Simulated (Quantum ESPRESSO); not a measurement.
# Grüneisen parameters and expansion of KI (Fm-3m), part 3 of 9

Wanted: mode Grüneisen parameters of KI and a free-energy fit over volumes.

What experiment has found for this phase:
- volume expansion coefficient 113.7 1e-6/K near room temperature (given in “Descriptors for thermal expansion in solids”, 2017, arXiv:1701.03966)

Quantum ESPRESSO 7.5; DFT PBE+D3(BJ), scalar-relativistic, plane waves, GBRV ultrasoft pseudopotentials.

So far. Step 2 (A first coarse run): The start is under -0.78 GPa at this level and looks like an insulator or semiconductor on this mesh. Step 3 (Relaxation): After the last step pw.x solved the final cell once more on a basis chosen for it, which moves the energy without moving the atoms.

## 4. Self-consistent run

A tight ground state at this cell gives the energy of this member; its pressure is the stress at this cutoff, which can carry an offset from the finite basis.

scf.in

```
&control
   calculation = 'scf'
   prefix = 'x'
   outdir = './tmp'
   pseudo_dir = './pseudo'
   tprnfor = .true.
   tstress = .true.
/
&system
   ibrav = 0
   nat = 2
   ntyp = 2
   ecutwfc = 40.0
   ecutrho = 240.0
   occupations = 'fixed'
   nbnd = 10
   vdw_corr = 'grimme-d3'
   dftd3_version = 4
   dftd3_threebody = .false.
/
&electrons
   conv_thr = 1.0d-12
   mixing_beta = 0.7
   electron_maxstep = 100
/
ATOMIC_SPECIES
 K      39.0983  K.upf
 I     126.9045  I.upf
CELL_PARAMETERS angstrom
     0.000000000    3.472708891    3.472708891
     3.472708891    0.000000000    3.472708891
     3.472708891    3.472708891    0.000000000
ATOMIC_POSITIONS crystal
 K      0.000000000   0.000000000   0.000000000
 I      0.500000000   0.500000000   0.500000000
K_POINTS automatic
 8 8 8 0 0 0
```

The run is started by

```sh
OMP_NUM_THREADS=1 mpirun -n 4 pw.x -nk 4 -in scf.in > scf.out
```

What it wrote:

```text
[banner, memory and clock lines left out]
Program PWSCF v.7.5

     Message from routine setup:
     using ibrav=0 with symmetry is DISCOURAGED, use correct ibrav instead

     G-vector sticks info

     bravais-lattice index     =            0
     lattice parameter (alat)  =       9.2807  a.u.
     unit-cell volume          =     565.2385 (a.u.)^3
     number of atoms/cell      =            2
     number of atomic types    =            2
     number of electrons       =        16.00
     number of Kohn-Sham states=           10
     kinetic-energy cutoff     =      40.0000  Ry
     charge density cutoff     =     240.0000  Ry
     scf convergence threshold =      1.0E-12
     mixing beta               =       0.7000
     number of iterations used =            8  plain     mixing
     Exchange-correlation= SLA  PW   PBE  PBE
                           (   1   4   3   4   0   0   0)

     celldm(1)=   9.280732  celldm(2)=   0.000000  celldm(3)=   0.000000
     celldm(4)=   0.000000  celldm(5)=   0.000000  celldm(6)=   0.000000

     crystal axes: (cart. coord. in units of alat)
               a(1) = (   0.000000   0.707107   0.707107 )
               a(2) = (   0.707107   0.000000   0.707107 )
               a(3) = (   0.707107   0.707107   0.000000 )

     reciprocal axes: (cart. coord. in units 2 pi/alat)
               b(1) = ( -0.707107  0.707107  0.707107 )
               b(2) = (  0.707107 -0.707107  0.707107 )
               b(3) = (  0.707107  0.707107 -0.707107 )

     PseudoPot. # 1 for K  read from file:
     ./pseudo/K.upf
     Pseudo is Ultrasoft + core correction, Zval =  9.0
     Using radial grid of  841 points,  6 beta functions with:
                l(1) =   0
                l(2) =   0
                l(3) =   1
                l(4) =   1
                l(5) =   2
                l(6) =   2
     Q(r) pseudized with  6 coefficients,  rinner =    1.500   1.500   1.500
                                                       1.500   1.500

     PseudoPot. # 2 for I  read from file:
     ./pseudo/I.upf
     Pseudo is Ultrasoft + core correction, Zval =  7.0
     Using radial grid of  893 points,  6 beta functions with:
                l(1) =   0
                l(2) =   0
                l(3) =   1
                l(4) =   1
                l(5) =   2
                l(6) =   2
     Q(r) pseudized with  8 coefficients,  rinner =    1.500   1.500   1.500
                                                       1.500   1.500

     atomic species   valence    mass     pseudopotential
     K                 9.00    39.09830     K ( 1.00)
     I                 7.00   126.90450     I ( 1.00)

     48 Sym. Ops., with inversion, found

   Cartesian axes

     site n.     atom                  positions (alat units)
         1        K      tau(   1) = (   0.0000000   0.0000000   0.0000000  )
         2        I      tau(   2) = (   0.7071068   0.7071068   0.7071068  )

     DFT-D3 Dispersion Correction (no 3-body):
       Reference C6 values for interpolation:

         atom   Coordination number   C6
         K          0.000          9967.00
         K          0.977           676.04
         I          0.000           703.93
         I          0.997           717.00

       Values used:

         atom   Coordination number  R0_AB[au]  C6      C8
         K          9.779            4.007    676.04 129074.98
         I          5.895            3.532    717.00  65856.01

         Molecular C6 ( Ry / a.u.^6 ) =      2705.92

     number of k points=    29
                       cart. coord. in units 2pi/alat
        k(    1) = (   0.0000000   0.0000000   0.0000000), wk =   0.0039062
        k(    2) = (   0.0883883   0.0883883  -0.0883883), wk =   0.0312500
        k(    3) = (   0.1767767   0.1767767  -0.1767767), wk =   0.0312500
        k(    4) = (   0.2651650   0.2651650  -0.2651650), wk =   0.0312500
        k(    5) = (  -0.3535534  -0.3535534   0.3535534), wk =   0.0156250
        k(    6) = (   0.1767767   0.0000000   0.0000000), wk =   0.0234375
        k(    7) = (   0.2651650   0.0883883  -0.0883883), wk =   0.0937500
        k(    8) = (   0.3535534   0.1767767  -0.1767767), wk =   0.0937500
        k(    9) = (  -0.2651650  -0.4419417   0.4419417), wk =   0.0937500
        k(   10) = (  -0.1767767  -0.3535534   0.3535534), wk =   0.0937500
        k(   11) = (  -0.0883883  -0.2651650   0.2651650), wk =   0.0937500
        k(   12) = (   0.0000000  -0.1767767   0.1767767), wk =   0.0468750
        k(   13) = (   0.3535534   0.0000000   0.0000000), wk =   0.0234375
        k(   14) = (   0.4419417   0.0883883  -0.0883883), wk =   0.0937500
        k(   15) = (  -0.1767767  -0.5303301   0.5303301), wk =   0.0937500
        k(   16) = (  -0.0883883  -0.4419417   0.4419417), wk =   0.0937500
[...]
k(   22) = (   0.3535534   0.1767767   0.0000000), wk =   0.0937500
        k(   23) = (  -0.2651650  -0.4419417   0.6187184), wk =   0.1875000
        k(   24) = (  -0.1767767  -0.3535534   0.5303301), wk =   0.0937500
        k(   25) = (  -0.1767767  -0.5303301   0.7071068), wk =   0.0937500
        k(   26) = (  -0.0883883  -0.4419417   0.6187184), wk =   0.1875000
        k(   27) = (   0.0000000  -0.3535534   0.5303301), wk =   0.0937500
        k(   28) = (  -0.7071068   0.1767767  -0.0000000), wk =   0.0468750
        k(   29) = (  -0.7071068   0.3535534   0.0000000), wk =   0.0234375

     Dense  grid:    35557 G-vectors     FFT dimensions: (  45,  45,  45)

     Smooth grid:    19339 G-vectors     FFT dimensions: (  40,  40,  40)

     Check: negative core charge=   -0.000002

     Initial potential from superposition of free atoms

     starting charge      15.4965, renormalised to      16.0000
     Starting wfcs are   12 randomized atomic wfcs

     per-process dynamical memory:    56.4 Mb

     Self-consistent Calculation

     iteration #  1     ecut=    40.00 Ry     beta= 0.70
     Davidson diagonalization with overlap
     ethr =  1.00E-02,  avg # of iterations =  5.0

     Threshold (ethr) on eigenvalues was too large:
     Diagonalizing with lowered threshold

     Davidson diagonalization with overlap
     ethr =  5.79E-04,  avg # of iterations =  4.1

     total energy              =    -122.86320818 Ry
     estimated scf accuracy    <       0.08449087 Ry

     iteration #  2     ecut=    40.00 Ry     beta= 0.70
     Davidson diagonalization with overlap
     ethr =  5.28E-04,  avg # of iterations =  2.3

     total energy              =    -122.89003007 Ry
     estimated scf accuracy    <       0.00655101 Ry

     iteration #  3     ecut=    40.00 Ry     beta= 0.70
[...]
iteration # 13     ecut=    40.00 Ry     beta= 0.70
     Davidson diagonalization with overlap
     ethr =  1.07E-12,  avg # of iterations =  1.9

     total energy              =    -122.89287532 Ry
     estimated scf accuracy    <          5.9E-10 Ry

     iteration # 14     ecut=    40.00 Ry     beta= 0.70
     Davidson diagonalization with overlap
     ethr =  1.07E-12,  avg # of iterations =  4.6

     total energy              =    -122.89287532 Ry
     estimated scf accuracy    <          1.1E-10 Ry

     iteration # 15     ecut=    40.00 Ry     beta= 0.70
     Davidson diagonalization with overlap
     ethr =  6.87E-13,  avg # of iterations =  1.1

     total energy              =    -122.89287532 Ry
     estimated scf accuracy    <          5.2E-11 Ry

     iteration # 16     ecut=    40.00 Ry     beta= 0.70
     Davidson diagonalization with overlap
     ethr =  3.26E-13,  avg # of iterations =  1.8

     total energy              =    -122.89287532 Ry
     estimated scf accuracy    <          1.8E-11 Ry

     iteration # 17     ecut=    40.00 Ry     beta= 0.70
     Davidson diagonalization with overlap
     ethr =  1.11E-13,  avg # of iterations =  3.8

     total energy              =    -122.89287532 Ry
     estimated scf accuracy    <          4.7E-12 Ry

     iteration # 18     ecut=    40.00 Ry     beta= 0.70
     Davidson diagonalization with overlap
     ethr =  1.00E-13,  avg # of iterations =  1.0

     total energy              =    -122.89287532 Ry
     estimated scf accuracy    <          7.2E-12 Ry

     iteration # 19     ecut=    40.00 Ry     beta= 0.70
     Davidson diagonalization with overlap
     ethr =  1.00E-13,  avg # of iterations =  1.0

     total energy              =    -122.89287532 Ry
     estimated scf accuracy    <          5.9E-12 Ry

     iteration # 20     ecut=    40.00 Ry     beta= 0.70
     Davidson diagonalization with overlap
     ethr =  1.00E-13,  avg # of iterations =  1.0

     total energy              =    -122.89287532 Ry
     estimated scf accuracy    <          4.0E-12 Ry

     iteration # 21     ecut=    40.00 Ry     beta= 0.70
     Davidson diagonalization with overlap
     ethr =  1.00E-13,  avg # of iterations =  1.0

     total energy              =    -122.89287532 Ry
     estimated scf accuracy    <          3.3E-12 Ry

     iteration # 22     ecut=    40.00 Ry     beta= 0.70
     Davidson diagonalization with overlap
     ethr =  1.00E-13,  avg # of iterations =  1.7

     End of self-consistent calculation

          k = 0.0000 0.0000 0.0000 (  2421 PWs)   bands (ev):

   -26.6953 -10.1821 -10.1821 -10.1821  -8.8570   1.7276   1.7276   1.7276
     5.8145   8.2085

          k = 0.0884 0.0884-0.0884 (  2406 PWs)   bands (ev):

   -26.6949 -10.2159 -10.1822 -10.1822  -8.8009   1.4456   1.6663   1.6663
     6.2164   8.1428

          k = 0.1768 0.1768-0.1768 (  2427 PWs)   bands (ev):

   -26.6939 -10.2904 -10.1835 -10.1835  -8.6732   0.8966   1.5265   1.5265
     6.9145   8.3625

          k = 0.2652 0.2652-0.2652 (  2428 PWs)   bands (ev):

   -26.6930 -10.3548 -10.1845 -10.1845  -8.5529   0.4517   1.3969   1.3969
     7.2225   9.1812

          k =-0.3536-0.3536 0.3536 (  2392 PWs)   bands (ev):

   -26.6925 -10.3789 -10.1843 -10.1843  -8.5045   0.2866   1.3458   1.3458
     7.3031   9.5873

          k = 0.1768 0.0000 0.0000 (  2409 PWs)   bands (ev):

   -26.6948 -10.2174 -10.1851 -10.1851  -8.7895   1.3725   1.6553   1.6553
     6.3180   7.8254

          k = 0.2652 0.0884-0.0884 (  2427 PWs)   bands (ev):

   -26.6940 -10.2666 -10.1882 -10.1860  -8.7024   0.9934   1.5280   1.5513
     6.9186   7.7062

          k = 0.3536 0.1768-0.1768 (  2427 PWs)   bands (ev):

   -26.6930 -10.3242 -10.1893 -10.1878  -8.5957   0.6021   1.3611   1.4232
     7.3068   8.3377

          k =-0.2652-0.4419 0.4419 (  2418 PWs)   bands (ev):

   -26.6924 -10.3574 -10.1911 -10.1878  -8.5299   0.3856   1.2633   1.3435
     7.4795   9.0372

          k =-0.1768-0.3536 0.3536 (  2411 PWs)   bands (ev):

   -26.6925 -10.3523 -10.1937 -10.1847  -8.5398   0.4273   1.2810   1.3518
     7.5042   9.0382

          k =-0.0884-0.2652 0.2652 (  2413 PWs)   bands (ev):

   -26.6933 -10.3116 -10.1934 -10.1819  -8.6203   0.7129   1.4053   1.4449
     7.3246   8.2774

          k = 0.0000-0.1768 0.1768 (  2437 PWs)   bands (ev):

   -26.6943 -10.2554 -10.1890 -10.1813  -8.7285   1.1276   1.5719   1.5756
     6.7267   7.9821

          k = 0.3536 0.0000 0.0000 (  2429 PWs)   bands (ev):

   -26.6935 -10.2613 -10.1936 -10.1936  -8.6906   0.8674   1.5036   1.5036
     7.1790   7.1909

          k = 0.4419 0.0884-0.0884 (  2411 PWs)   bands (ev):

   -26.6927 -10.2805 -10.1973 -10.1962  -8.6455   0.6944   1.3506   1.4151
     7.1140   7.7384

          k =-0.1768-0.5303 0.5303 (  2408 PWs)   bands (ev):

   -26.6921 -10.3030 -10.2054 -10.1948  -8.5936   0.6049   1.1310   1.3383
[...]
k =-0.0884-0.4419 0.4419 (  2399 PWs)   bands (ev):

   -26.6920 -10.3163 -10.2122 -10.1899  -8.5646   0.5871   1.0416   1.3149
[...]
k = 0.0000-0.3536 0.3536 (  2421 PWs)   bands (ev):

[...]
k = 0.5303-0.0000 0.0000 (  2405 PWs)   bands (ev):

[...]
k =-0.0884-0.6187 0.6187 (  2409 PWs)   bands (ev):

[...]
k = 0.0000-0.5303 0.5303 (  2418 PWs)   bands (ev):

[...]
k =-0.7071 0.0000 0.0000 (  2450 PWs)   bands (ev):

[...]
k = 0.3536 0.1768 0.0000 (  2428 PWs)   bands (ev):

   -26.6932 -10.2924 -10.1977 -10.1866  -8.6407   0.7581   1.3980   1.4352
     7.5089   7.5743

          k =-0.2652-0.4419 0.6187 (  2410 PWs)   bands (ev):

   -26.6924 -10.3171 -10.2028 -10.1898  -8.5808   0.5826   1.2122   1.3340
     7.6686   8.3935

          k =-0.1768-0.3536 0.5303 (  2406 PWs)   bands (ev):

   -26.6921 -10.3270 -10.2033 -10.1927  -8.5564   0.5208   1.1283   1.2948
     7.8239   8.6170

          k =-0.1768-0.5303 0.7071 (  2403 PWs)   bands (ev):

   -26.6921 -10.2749 -10.2062 -10.2012  -8.6313   0.6689   1.2536   1.2848
     7.1763   8.0824

          k =-0.0884-0.4419 0.6187 (  2411 PWs)   bands (ev):

   -26.6918 -10.2750 -10.2179 -10.2045  -8.6060   0.7419   1.0148   1.2299
     7.5988   8.5824

          k = 0.0000-0.3536 0.5303 (  2415 PWs)   bands (ev):

   -26.6919 -10.2937 -10.2177 -10.1973  -8.5849   0.6995   1.0029   1.2510
     8.1831   8.2990

          k =-0.7071 0.1768-0.0000 (  2402 PWs)   bands (ev):

   -26.6916 -10.2339 -10.2282 -10.2101  -8.6505   0.7269   1.1943   1.2007
     7.0330   8.0364

          k =-0.7071 0.3536 0.0000 (  2400 PWs)   bands (ev):

   -26.6916 -10.2510 -10.2217 -10.2217  -8.6110   0.9379   0.9379   1.0649
     8.2184   8.5009

     highest occupied, lowest unoccupied level (ev):     1.7276    5.8145

!    total energy              =    -122.89287532 Ry
     estimated scf accuracy    <          7.7E-14 Ry

     The total energy is the sum of the following terms:
     one-electron contribution =     -28.22456499 Ry
     hartree contribution      =      18.79206284 Ry
     xc contribution           =     -57.55142820 Ry
     ewald contribution        =     -55.87366929 Ry
     DFT-D3 Dispersion         =      -0.03527568 Ry

     convergence has been achieved in  22 iterations

     Forces acting on atoms (cartesian axes, Ry/au):

     atom    1 type  1   force =    -0.00000000    0.00000000    0.00000000
     atom    2 type  2   force =    -0.00000000   -0.00000000    0.00000000

     Total force =     0.000000     Total SCF correction =     0.000000

     Computing stress (Cartesian axis) and pressure

          total   stress  (Ry/bohr**3)                   (kbar)     P=       -1.29
  -0.00000876   0.00000000   0.00000000           -1.29        0.00        0.00
   0.00000000  -0.00000876   0.00000000            0.00       -1.29        0.00
   0.00000000   0.00000000  -0.00000876            0.00        0.00       -1.29

     XML data file, charge density, pseudopotentials, collected wavefunctions
```

It took 17 s on 4 MPI ranks of Intel Xeon Platinum 8259CL at 2.50GHz (Skylake/Cascade Lake), shared host.

This step gave:

```
pressure : -0.129 GPa
```

On a basis chosen for the relaxed cell the pressure is -0.13 GPa, small enough for phonons.

## 5. Ph1.000 field d3hess

d3hess.in

```
&input
   prefix = 'x'
   outdir = './tmp'
   step = 0.001
/
```

The run is started by

```sh
d3hess.x -in d3hess.in > d3hess.out
```

What it wrote:

```text
[banner, memory and clock lines left out]
Program d3hess v.7.5

     ./tmp/x.save/

     IMPORTANT: XC functional enforced from input :
     Exchange-correlation= PBE
                           (   1   4   3   4   0   0   0)
     Any further DFT definition will be discarded
     Please, verify this is what you really want

     G-vector sticks info

     Check: negative core charge=   -0.000002

     Differentiation step:           0.001000000000
     DFT-D3 version:    4
     DFT-D3 threebody: F
     Using a general (and memory consuming) algorithm for any q

 |G(force)| =   7.6590079996673643E-003  supercell gradient
 |G(force)| =   4.6185418598659694E-008  supercell gradient for atoms in the unit cell
 |G(force)| =   4.6185418598659694E-008  unit cell gradient

     Number of images for CN:    6   6   6

     Number of images for VdW:   13  13  13

     DFT-D3 dispersion forces in the unit cell:
     atom    1 type  1   force =    -0.00000002   -0.00000002   -0.00000002
     atom    2 type  2   force =     0.00000002    0.00000002    0.00000002

     Number of cells replicated along each semiaxis:   13  13  13

     Number of cells used for Hessian allocations:   13  13  13
     Number of cells in the supercell (Hessian):     19683
     Number of atoms in the supercell (Hessian):     39366
     Hessian allocation dimensions:    708588

     Three body terms in DFT-D3 disabled for Hessian calculation
     Displacement step:    1   1  -1

 |G(force)| =   6.5709297731294386E-003  supercell gradient
 |G(force)| =   1.4564320675754416E-007  supercell gradient for atoms in the unit cell
 |G(force)| =   1.4564320675754416E-007  unit cell gradient
     Displacement step:    1   1   1

 |G(force)| =   6.5709343872848531E-003  supercell gradient
 |G(force)| =   1.1485117546396776E-007  supercell gradient for atoms in the unit cell
 |G(force)| =   1.1485117546396776E-007  unit cell gradient
 |H(unit cell)| =   2.2970486158989950E-007
     Displacement step:    1   2  -1

 |G(force)| =   6.5709297731294698E-003  supercell gradient
 |G(force)| =   1.4564320675798033E-007  supercell gradient for atoms in the unit cell
 |G(force)| =   1.4564320675798033E-007  unit cell gradient
     Displacement step:    1   2   1

 |G(force)| =   6.5709343872848462E-003  supercell gradient
 |G(force)| =   1.1485117546374890E-007  supercell gradient for atoms in the unit cell
 |G(force)| =   1.1485117546374890E-007  unit cell gradient
 |H(unit cell)| =   2.2970486158943006E-007
     Displacement step:    1   3  -1

 |G(force)| =   6.5709297731294932E-003  supercell gradient
 |G(force)| =   1.4564320675815503E-007  supercell gradient for atoms in the unit cell
 |G(force)| =   1.4564320675815503E-007  unit cell gradient
     Displacement step:    1   3   1

 |G(force)| =   6.5709343872848592E-003  supercell gradient
 |G(force)| =   1.1485117546440158E-007  supercell gradient for atoms in the unit cell
 |G(force)| =   1.1485117546440158E-007  unit cell gradient
 |H(unit cell)| =   2.2970486159006756E-007
     Displacement step:    2   1  -1

 |G(force)| =   7.6590720613057602E-003  supercell gradient
 |G(force)| =   1.2750728579018005E-007  supercell gradient for atoms in the unit cell
 |G(force)| =   1.2750728579018005E-007  unit cell gradient
     Displacement step:    2   1   1

 |G(force)| =   7.6592859569356792E-003  supercell gradient
 |G(force)| =   1.8908950092921840E-007  supercell gradient for atoms in the unit cell
 |G(force)| =   1.8908950092921840E-007  unit cell gradient
 |H(unit cell)| =   2.8580726608788785E-007
     Displacement step:    2   2  -1

 |G(force)| =   7.6590720613056188E-003  supercell gradient
 |G(force)| =   1.2750728579251198E-007  supercell gradient for atoms in the unit cell
 |G(force)| =   1.2750728579251198E-007  unit cell gradient
     Displacement step:    2   2   1

 |G(force)| =   7.6592859569358084E-003  supercell gradient
 |G(force)| =   1.8908950092874309E-007  supercell gradient for atoms in the unit cell
 |G(force)| =   1.8908950092874309E-007  unit cell gradient
 |H(unit cell)| =   2.8580726608837214E-007
     Displacement step:    2   3  -1

 |G(force)| =   7.6590720613057758E-003  supercell gradient
 |G(force)| =   1.2750728579177623E-007  supercell gradient for atoms in the unit cell
 |G(force)| =   1.2750728579177623E-007  unit cell gradient
     Displacement step:    2   3   1

 |G(force)| =   7.6592859569356289E-003  supercell gradient
 |G(force)| =   1.8908950092991776E-007  supercell gradient for atoms in the unit cell
 |G(force)| =   1.8908950092991776E-007  unit cell gradient
 |H(unit cell)| =   2.8580726609033138E-007

     Writing Hessian on file: ./tmp/x.hess

Note: The following floating-point exceptions are signalling: IEEE_UNDERFLOW_FLAG
```

Elapsed: 2.3 s, on 1 thread.

[end of part 3 of 9]

[Logs are printed without paths, hosts, clocks, repeated set-up lines and the standing remarks that a program may print on its own settings, such as how far it seeks lower states.]

[Hosts, paths, dates, database ids (printed as entryN), source tags and the programs' standing remarks are cut or masked in the printed files.]

[A step with changed settings may run another functional than the one named; its input shows which.]

[Of the runs on displaced cells, only some may be shown.]
